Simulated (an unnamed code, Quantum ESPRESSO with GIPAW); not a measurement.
# SnClF: NMR parameters from first principles

What would the 19F NMR spectrum of SnClF look like, and which site gives which line?

Method: DFT, PBEsol, plane-wave PAW (pslibrary 1.0.0 recipes), scalar-relativistic, GIPAW; a patched development version of the program, in Quantum ESPRESSO with GIPAW 8.0dev (patched build).

### Step 1. Set-up

The structure is orthorhombic, space group Pnma (No. 62). The conventional cell has a = 6.126 Å, b = 4.365 Å, c = 10.136 Å, α = 90.00°, β = 90.00°, γ = 90.00°. Nearest to Sn lie 3 F at 2.25 to 2.38 Å and 1 Cl at 2.55 Å. Cl has 1 Sn at 2.55 Å nearest. Nearest to F lie 3 Sn at 2.25 to 2.38 Å. Farther neighbours and most contacts between anions are not listed.

The cell is an entry of the Crystallography Open Database; it need not be the form that is stable at ambient conditions.

This structure had its atoms relaxed beforehand (DFT, PBEsol, plane-wave PAW (pslibrary 1.0.0 recipes), Quantum ESPRESSO with GIPAW), starting from the database entry, since shieldings follow bond lengths closely.

### Step 2. The SCF step

First the ground state. The response equations take the occupied wavefunctions as exact, so conv_thr is set much tighter than for an energy. No empty states are asked for: the response is solved without them. The mesh has a spacing of 0.24 Å⁻¹ at most. The PAW files were made with ld1.x from the pslibrary 1.0.0 recipes, with GIPAW reconstruction switched on (the recipe of F slightly mended, as the packaged one fails to give a sound file).

File run_scf.py:

```python
from ase import Atoms
from ase.calculators.espresso import Espresso, EspressoProfile

atoms = Atoms(
    ['Sn', 'Sn', 'Sn', 'Sn', 'Cl', 'Cl', 'Cl', 'Cl', 'F', 'F', 'F', 'F'],
    cell=[
        [6.12600000, 0.00000000, 0.00000000],
        [0.00000000, 4.36500000, 0.00000000],
        [0.00000000, 0.00000000, 10.13600000],
    ],
    scaled_positions=[
        [0.78262189, 0.75000000, 0.91502079],
        [0.71737811, 0.25000000, 0.41502079],
        [0.28262189, 0.75000000, 0.58497921],
        [0.21737811, 0.25000000, 0.08497921],
        [0.59306412, 0.75000000, 0.13902604],
        [0.90693588, 0.25000000, 0.63902604],
        [0.09306412, 0.75000000, 0.36097396],
        [0.40693588, 0.25000000, 0.86097396],
        [0.60412177, 0.75000000, 0.47830706],
        [0.89587823, 0.25000000, 0.97830706],
        [0.10412177, 0.75000000, 0.02169294],
        [0.39587823, 0.25000000, 0.52169294],
    ],
    pbc=True,
)
atoms.calc = Espresso(
    profile=EspressoProfile(command='mpirun -np 4 pw.x -nk 4', pseudo_dir='./'),
    pseudopotentials={
        'Sn': 'Sn.pbesol-dn-kjpaw_psl.1.0.0-gipaw.UPF',
        'Cl': 'Cl.pbesol-n-kjpaw_psl.1.0.0-gipaw.UPF',
        'F': 'F.pbesol-n-kjpaw_psl.1.0.0-gipaw.UPF',
    },
    input_data={
        'control': {'calculation': 'scf', 'prefix': 'x', 'outdir': './tmp/'},
        'system': {'ecutwfc': 55, 'ecutrho': 330, 'nbnd': 56},
        'electrons': {'conv_thr': 1.0e-10, 'mixing_beta': 0.7, 'electron_maxstep': 100},
    },
    kpts=(5, 6, 3),
    koffset=(1, 1, 1),
)
print('energy', atoms.get_potential_energy(), 'eV')
```

ASE writes espresso.pwi from it and starts pw.x, whose log goes to espresso.pwo.

File espresso.pwi:

```
&CONTROL
   calculation      = 'scf'
   outdir           = './tmp/'
   prefix           = 'x'
   pseudo_dir       = './'
/
&SYSTEM
   nbnd             = 56
   ecutwfc          = 55
   ecutrho          = 330
   ntyp             = 3
   nat              = 12
   ibrav            = 0
/
&ELECTRONS
   electron_maxstep = 100
   conv_thr         = 1e-10
   mixing_beta      = 0.7
/
&IONS
/
&CELL
/
&FCP
/
&RISM
/
ATOMIC_SPECIES
Sn 118.71 Sn.pbesol-dn-kjpaw_psl.1.0.0-gipaw.UPF
Cl 35.45 Cl.pbesol-n-kjpaw_psl.1.0.0-gipaw.UPF
F 18.998403163 F.pbesol-n-kjpaw_psl.1.0.0-gipaw.UPF

K_POINTS automatic
5 6 3  1 1 1

CELL_PARAMETERS angstrom
6.12600000000000 0.00000000000000 0.00000000000000
0.00000000000000 4.36500000000000 0.00000000000000
0.00000000000000 0.00000000000000 10.13600000000000

ATOMIC_POSITIONS angstrom
Sn 4.7943416981 3.2737500000 9.2746507274  
Sn 4.3946583019 1.0912500000 4.2066507274  
Sn 1.7313416981 3.2737500000 5.9293492726  
Sn 1.3316583019 1.0912500000 0.8613492726  
Cl 3.6331107991 3.2737500000 1.4091679414  
Cl 5.5558892009 1.0912500000 6.4771679414  
Cl 0.5701107991 3.2737500000 3.6588320586  
Cl 2.4928892009 1.0912500000 8.7268320586  
F 3.7008499630 3.2737500000 4.8481203602  
F 5.4881500370 1.0912500000 9.9161203602  
F 0.6378499630 3.2737500000 0.2198796398  
F 2.4251500370 1.0912500000 5.2878796398
```

The run is started by

```console
$ python run_scf.py
```

The log of the run:

```text
Warning: card &CELL ignored
Warning: card &FCP ignored
Warning: card &RISM ignored

     using ibrav=0 with symmetry is DISCOURAGED, use correct ibrav instead

     bravais-lattice index     =            0
     lattice parameter (alat)  =      11.5765  a.u.
     unit-cell volume          =    1829.0452 (a.u.)^3
     number of atoms/cell      =           12
     number of atomic types    =            3
     number of electrons       =       112.00
     number of Kohn-Sham states=           56
     kinetic-energy cutoff     =      55.0000  Ry
     charge density cutoff     =     330.0000  Ry
     scf convergence threshold =      1.0E-10
     mixing beta               =       0.7000
     number of iterations used =            8  plain     mixing
     Exchange-correlation= SLA-PW-PSX-PSC
                           (   1   4  10   8   0   0   0)
[...]
Sn               14.00   118.71000     Sn( 1.00)
     Cl                7.00    35.45000     Cl( 1.00)
     F                 7.00    18.99840     F ( 1.00)

      8 Sym. Ops., with inversion, found ( 6 have fractional translation)
[...]
number of k points=    18
[...]
Dense  grid:   184991 G-vectors     FFT dimensions: (  72,  48, 120)

     Smooth grid:   100879 G-vectors     FFT dimensions: (  60,  40,  96)

     Check: negative core charge=   -0.000001

     Initial potential from superposition of free atoms

     starting charge     111.9949, renormalised to     112.0000
     Starting wfcs are   68 randomized atomic wfcs

     Self-consistent Calculation

     iteration #  1     ecut=    55.00 Ry     beta= 0.70
     Davidson diagonalization with overlap
     ethr =  1.00E-02,  avg # of iterations =  1.0

     Threshold (ethr) on eigenvalues was too large:
     Diagonalizing with lowered threshold

     Davidson diagonalization with overlap
     ethr =  9.31E-04,  avg # of iterations =  1.1

     total energy              =   -2293.25625221 Ry
     estimated scf accuracy    <       0.97700838 Ry

     iteration #  2     ecut=    55.00 Ry     beta= 0.70
     Davidson diagonalization with overlap
     ethr =  8.72E-04,  avg # of iterations =  3.3

     total energy              =   -2293.44613031 Ry
     estimated scf accuracy    <       1.39436894 Ry

     iteration #  3     ecut=    55.00 Ry     beta= 0.70
[...]
total energy              =   -2293.71465670 Ry
     estimated scf accuracy    <       0.02733484 Ry

[...]
total energy              =   -2293.72584287 Ry
[...]
iteration # 12     ecut=    55.00 Ry     beta= 0.70
     Davidson diagonalization with overlap
     ethr =  1.53E-12,  avg # of iterations =  3.2

     total energy              =   -2293.72584287 Ry
     estimated scf accuracy    <          1.1E-10 Ry

     iteration # 13     ecut=    55.00 Ry     beta= 0.70
     Davidson diagonalization with overlap
     ethr =  1.00E-13,  avg # of iterations =  4.2

     End of self-consistent calculation
     [one-electron energies left out]

!    total energy              =   -2293.72584287 Ry
     total all-electron energy =    -53880.908255 Ry
     estimated scf accuracy    <          2.9E-12 Ry

     The total energy is the sum of the following terms:
     one-electron contribution =    -458.41152764 Ry
     hartree contribution      =     299.25013558 Ry
     xc contribution           =    -270.84551833 Ry
     ewald contribution        =    -540.61419255 Ry
     one-center paw contrib.   =   -1323.10473993 Ry

     convergence has been achieved in  13 iterations
[...]
JOB DONE.
```

The job ended after 2.4 min (4 MPI ranks of Arm Neoverse V1, shared host; peak memory 1.7 GiB; 9.4 min of CPU time).

It converged in 13 cycles to an estimated accuracy of 3e-12 Ry, on 18 irreducible k-points.

### Step 3. Magnetic response

A uniform field breaks periodicity, so gipaw.x applies it as a wave of small q and takes the limit. It solves for the first-order states, builds the induced current and gets the field at each nucleus by Biot–Savart; the PAW spheres add what the smooth waves miss near the nuclei. pawproj makes the reconstruction use the PAW data sets' own projectors.

File nmr.in:

```
&inputgipaw
  job = 'nmr'
  prefix = 'x'
  tmp_dir = './tmp/'
  restart_mode = 'from_scratch'
  verbosity = 'low'
  q_gipaw = 0.01
  spline_ps = .true.
  conv_threshold = 1.0d-11
  use_nmr_macroscopic_shape = .false.
  pawproj(1) = .true.
  pawproj(2) = .true.
  pawproj(3) = .true.
/
```

The run is started by

```console
$ mpirun -np 4 gipaw.x -in nmr.in > nmr.out
```

The log of the run:

```text
[banner, memory and clock lines left out]
[a note of our patched build left out]

     Parallelizing q-star over 1 images

     IMPORTANT: XC functional enforced from input :
     Exchange-correlation= PBESOL
                           (   1   4  10   8   0   0   0)
     Any further DFT definition will be discarded
     Please, verify this is what you really want

     Check: negative core charge=   -0.000001
[...]
alpha_pv=     45.3181 eV

     spline_ps is .false., expect some extrapolation errors

     q-space interpolation up to    66.00 Rydberg

     GIPAW job: nmr
     NMR macroscopic correction: no
[...]
Computing the magnetic susceptibility     isolve=0    ethr=  0.1000E-10
     Starting from scratch
     k-point #    1 of    18      pool #  1    cpu time:       2.1
[...]
End of magnetic susceptibility calculation

     f-sum rule (1st term):
           -98.5271          0.0000          0.0000
             0.0000        -98.5250          0.0000
             0.0000          0.0000        -98.5337

     f-sum rule (2nd term):
            -2.0267          0.0000          0.0000
             0.0000         -2.0284          0.0000
             0.0000          0.0000         -2.0199

     f-sum rule (should be  -100.5415):
          -100.5538          0.0000          0.0000
             0.0000       -100.5534          0.0000
             0.0000          0.0000       -100.5535

[... susceptibilities left out ...]
     Contributions to the NMR chemical shifts: -------------------------------

     Macroscopic shape contribution in ppm:                    0.00
             0.0000          0.0000          0.0000
             0.0000          0.0000          0.0000
             0.0000          0.0000          0.0000

     Core contribution in ppm:

     Atom  1  Sn  pos: (  0.782622  0.534403  1.513982)  core sigma:        5052.50
     Atom  2  Sn  pos: (  0.717378  0.178134  0.686688)  core sigma:        5052.50
     Atom  3  Sn  pos: (  0.282622  0.534403  0.967899)  core sigma:        5052.50
     Atom  4  Sn  pos: (  0.217378  0.178134  0.140605)  core sigma:        5052.50
     Atom  5  Cl  pos: (  0.593064  0.534403  0.230031)  core sigma:        1049.87
     Atom  6  Cl  pos: (  0.906936  0.178134  1.057324)  core sigma:        1049.87
     Atom  7  Cl  pos: (  0.093064  0.534403  0.597263)  core sigma:        1049.87
     Atom  8  Cl  pos: (  0.406936  0.178134  1.424556)  core sigma:        1049.87
     Atom  9  F   pos: (  0.604122  0.534403  0.791401)  core sigma:         305.83
     Atom 10  F   pos: (  0.895878  0.178134  1.618694)  core sigma:         305.83
     Atom 11  F   pos: (  0.104122  0.534403  0.035893)  core sigma:         305.83
     Atom 12  F   pos: (  0.395878  0.178134  0.863186)  core sigma:         305.83

     Bare contribution in ppm:

     Atom  1  Sn  pos: (  0.782622  0.534403  1.513982)  bare sigma:         104.24
[...]
Atom  2  Sn  pos: (  0.717378  0.178134  0.686688)  bare sigma:         104.24
[...]
Atom  3  Sn  pos: (  0.282622  0.534403  0.967899)  bare sigma:         104.24
[...]
Atom  4  Sn  pos: (  0.217378  0.178134  0.140605)  bare sigma:         104.24
[...]
Atom  5  Cl  pos: (  0.593064  0.534403  0.230031)  bare sigma:          52.13
[...]
Atom  6  Cl  pos: (  0.906936  0.178134  1.057324)  bare sigma:          52.13
[...]
Atom  7  Cl  pos: (  0.093064  0.534403  0.597263)  bare sigma:          52.13
[...]
Atom  8  Cl  pos: (  0.406936  0.178134  1.424556)  bare sigma:          52.13
[...]
Atom  9  F   pos: (  0.604122  0.534403  0.791401)  bare sigma:          66.42
[...]
Atom 10  F   pos: (  0.895878  0.178134  1.618694)  bare sigma:          66.42
[...]
Atom 11  F   pos: (  0.104122  0.534403  0.035893)  bare sigma:          66.42
[...]
Atom 12  F   pos: (  0.395878  0.178134  0.863186)  bare sigma:          66.42
[...]
Diamagnetic contribution in ppm:

     Atom  1  Sn  pos: (  0.782622  0.534403  1.513982)  dia sigma:         102.60
[...]
Atom  2  Sn  pos: (  0.717378  0.178134  0.686688)  dia sigma:         102.60
[...]
Atom  3  Sn  pos: (  0.282622  0.534403  0.967899)  dia sigma:         102.60
[...]
Atom  4  Sn  pos: (  0.217378  0.178134  0.140605)  dia sigma:         102.60
[...]
Atom  5  Cl  pos: (  0.593064  0.534403  0.230031)  dia sigma:          -8.13
[...]
Atom  6  Cl  pos: (  0.906936  0.178134  1.057324)  dia sigma:          -8.13
[...]
Atom  7  Cl  pos: (  0.093064  0.534403  0.597263)  dia sigma:          -8.13
[...]
Atom  8  Cl  pos: (  0.406936  0.178134  1.424556)  dia sigma:          -8.13
[...]
Atom  9  F   pos: (  0.604122  0.534403  0.791401)  dia sigma:          42.68
[...]
Atom 10  F   pos: (  0.895878  0.178134  1.618694)  dia sigma:          42.68
[...]
Atom 11  F   pos: (  0.104122  0.534403  0.035893)  dia sigma:          42.68
[...]
Atom 12  F   pos: (  0.395878  0.178134  0.863186)  dia sigma:          42.68
[...]
Paramagnetic contribution in ppm:

     Atom  1  Sn  pos: (  0.782622  0.534403  1.513982)  para sigma:         324.42
[...]
Atom  2  Sn  pos: (  0.717378  0.178134  0.686688)  para sigma:         324.42
[...]
Atom  3  Sn  pos: (  0.282622  0.534403  0.967899)  para sigma:         324.42
[...]
Atom  4  Sn  pos: (  0.217378  0.178134  0.140605)  para sigma:         324.42
[...]
Atom  5  Cl  pos: (  0.593064  0.534403  0.230031)  para sigma:        -618.46
[...]
Atom  6  Cl  pos: (  0.906936  0.178134  1.057324)  para sigma:        -618.46
[...]
Atom  7  Cl  pos: (  0.093064  0.534403  0.597263)  para sigma:        -618.46
[...]
Atom  8  Cl  pos: (  0.406936  0.178134  1.424556)  para sigma:        -618.46
[...]
Atom  9  F   pos: (  0.604122  0.534403  0.791401)  para sigma:          90.93
[...]
Atom 10  F   pos: (  0.895878  0.178134  1.618694)  para sigma:          90.93
[...]
Atom 11  F   pos: (  0.104122  0.534403  0.035893)  para sigma:          90.93
[...]
Atom 12  F   pos: (  0.395878  0.178134  0.863186)  para sigma:          90.93
[...]
Paramagnetic US occ-occ contribution in ppm:

     Atom  1  Sn  pos: (  0.782622  0.534403  1.513982)  para_oo sigma:          -4.05
[...]
Atom  2  Sn  pos: (  0.717378  0.178134  0.686688)  para_oo sigma:          -4.05
[...]
Atom  3  Sn  pos: (  0.282622  0.534403  0.967899)  para_oo sigma:          -4.05
[...]
Atom  4  Sn  pos: (  0.217378  0.178134  0.140605)  para_oo sigma:          -4.05
[...]
Atom  5  Cl  pos: (  0.593064  0.534403  0.230031)  para_oo sigma:          -0.60
[...]
Atom  6  Cl  pos: (  0.906936  0.178134  1.057324)  para_oo sigma:          -0.60
[...]
Atom  7  Cl  pos: (  0.093064  0.534403  0.597263)  para_oo sigma:          -0.60
[...]
Atom  8  Cl  pos: (  0.406936  0.178134  1.424556)  para_oo sigma:          -0.60
[...]
Atom  9  F   pos: (  0.604122  0.534403  0.791401)  para_oo sigma:          -0.67
[...]
Atom 10  F   pos: (  0.895878  0.178134  1.618694)  para_oo sigma:          -0.67
[...]
Atom 11  F   pos: (  0.104122  0.534403  0.035893)  para_oo sigma:          -0.67
[...]
Atom 12  F   pos: (  0.395878  0.178134  0.863186)  para_oo sigma:          -0.67
[...]
Paramagnetic US L_R Q_R contribution in ppm:

     Atom  1  Sn  pos: (  0.782622  0.534403  1.513982)  para_lq sigma:       -2184.07
[...]
Atom  2  Sn  pos: (  0.717378  0.178134  0.686688)  para_lq sigma:       -2184.07
[...]
Atom  3  Sn  pos: (  0.282622  0.534403  0.967899)  para_lq sigma:       -2184.07
[...]
Atom  4  Sn  pos: (  0.217378  0.178134  0.140605)  para_lq sigma:       -2184.07
[...]
Atom  5  Cl  pos: (  0.593064  0.534403  0.230031)  para_lq sigma:         170.00
[...]
Atom  6  Cl  pos: (  0.906936  0.178134  1.057324)  para_lq sigma:         170.00
[...]
Atom  7  Cl  pos: (  0.093064  0.534403  0.597263)  para_lq sigma:         170.00
[...]
Atom  8  Cl  pos: (  0.406936  0.178134  1.424556)  para_lq sigma:         170.00
[...]
Atom  9  F   pos: (  0.604122  0.534403  0.791401)  para_lq sigma:        -334.34
[...]
Atom 10  F   pos: (  0.895878  0.178134  1.618694)  para_lq sigma:        -334.34
[...]
Atom 11  F   pos: (  0.104122  0.534403  0.035893)  para_lq sigma:        -334.34
[...]
Atom 12  F   pos: (  0.395878  0.178134  0.863186)  para_lq sigma:        -334.34
[...]
Total NMR chemical shifts in ppm: ---------------------------------------
     (adopting the Simpson convention for anisotropy and asymmetry)-----------

     Atom  1  Sn  pos: (  0.782622  0.534403  1.513982)  Total sigma:        3395.64
          3250.0416         -0.0000        -72.2767
             0.0000       3089.1710          0.0000
          -147.8815          0.0000       3847.7104

     Sn      1    anisotropy:    707.55    eta:    0.2994
[...]
Atom  2  Sn  pos: (  0.717378  0.178134  0.686688)  Total sigma:        3395.64
[... its tensor is left out ...]
     Atom  3  Sn  pos: (  0.282622  0.534403  0.967899)  Total sigma:        3395.64
[... its tensor is left out ...]
     Atom  4  Sn  pos: (  0.217378  0.178134  0.140605)  Total sigma:        3395.64
[... its tensor is left out ...]
     Atom  5  Cl  pos: (  0.593064  0.534403  0.230031)  Total sigma:         644.81
           641.7618          0.0000        -40.2885
            -0.0000        597.7382          0.0000
           -27.2474         -0.0000        694.9183

     Cl      5    anisotropy:     99.76    eta:    0.4154
[...]
Atom  6  Cl  pos: (  0.906936  0.178134  1.057324)  Total sigma:         644.81
[... its tensor is left out ...]
     Atom  7  Cl  pos: (  0.093064  0.534403  0.597263)  Total sigma:         644.81
[... its tensor is left out ...]
     Atom  8  Cl  pos: (  0.406936  0.178134  1.424556)  Total sigma:         644.81
[... its tensor is left out ...]
     Atom  9  F   pos: (  0.604122  0.534403  0.791401)  Total sigma:         170.85
           186.5345         -0.0000        -63.8770
             0.0000        217.3141          0.0000
           -40.9731          0.0000        108.6893

     F       9    anisotropy:   -132.79    eta:    0.0498
[...]
Atom 10  F   pos: (  0.895878  0.178134  1.618694)  Total sigma:         170.85
[... its tensor is left out ...]
     Atom 11  F   pos: (  0.104122  0.534403  0.035893)  Total sigma:         170.85
[... its tensor is left out ...]
     Atom 12  F   pos: (  0.395878  0.178134  0.863186)  Total sigma:         170.85
[... its tensor is left out ...]
```

Run time: 33 min. Hardware: 4 MPI ranks; peak memory 0.85 GiB; 2.2 h of CPU time.

The f-sum rule is met to 0.012 of 100.5 (0.01 %). Converged shieldings require that this miss be small, but a small miss does not prove them.

From the symmetric part of each tensor, with principal values σ11 ≤ σ22 ≤ σ33: σ_iso is their mean, the span is σ33 − σ11 and the skew 3(σ_iso − σ22)/span. (gipaw.x prints an anisotropy in another convention.)

```csv
site,atom no.,atoms in cell,σ_iso (ppm),span (ppm),skew
Sn,1,4,3396,778,0.64
Cl,5,4,644.8,113.6,0.51
F,9,4,170.8,135.0,-0.93
```

The macroscopic shape term is switched off. For a spherical sample the valence susceptibility of this run would add about 9 ppm to every site, a rough estimate, since the susceptibility converges slowly and lacks part of the PAW terms. Differences within the crystal don't depend on it, but shieldings of different compounds can't be compared to better than a few ppm without it.

In this run the largest span among the lighter atoms is that of F (site symmetry m), with principal values 82.3, 212.9 and 217.3 ppm.

How the isotropic values are made up (ppm). The core part is that of the free atom's core; bare is the current of the smooth valence states; the last two are what the PAW spheres add to the diamagnetic and the paramagnetic current:

```csv
site,core,bare,"reconstruction, dia","reconstruction, para"
Sn,5052.5,104.2,102.6,-1863.7
Cl,1049.9,52.1,-8.1,-449.1
F,305.8,66.4,42.7,-244.1
```

(Part 1 of 2 ends here.)

[Banner, clock, file and message-heading lines were taken out of the pw.x and gipaw.x logs.]

[Logs are printed without paths, hosts, clocks, repeated set-up lines and the standing remarks that a program may print on its own settings, such as how far it seeks lower states.]

[Hosts, paths, dates, database ids (printed as entryN), source tags and the programs' standing remarks are cut or masked in the printed files.]

[Where no reference line passes its bar on scatter, no shift is given, so a measured shift of this compound may stand uncompared.]
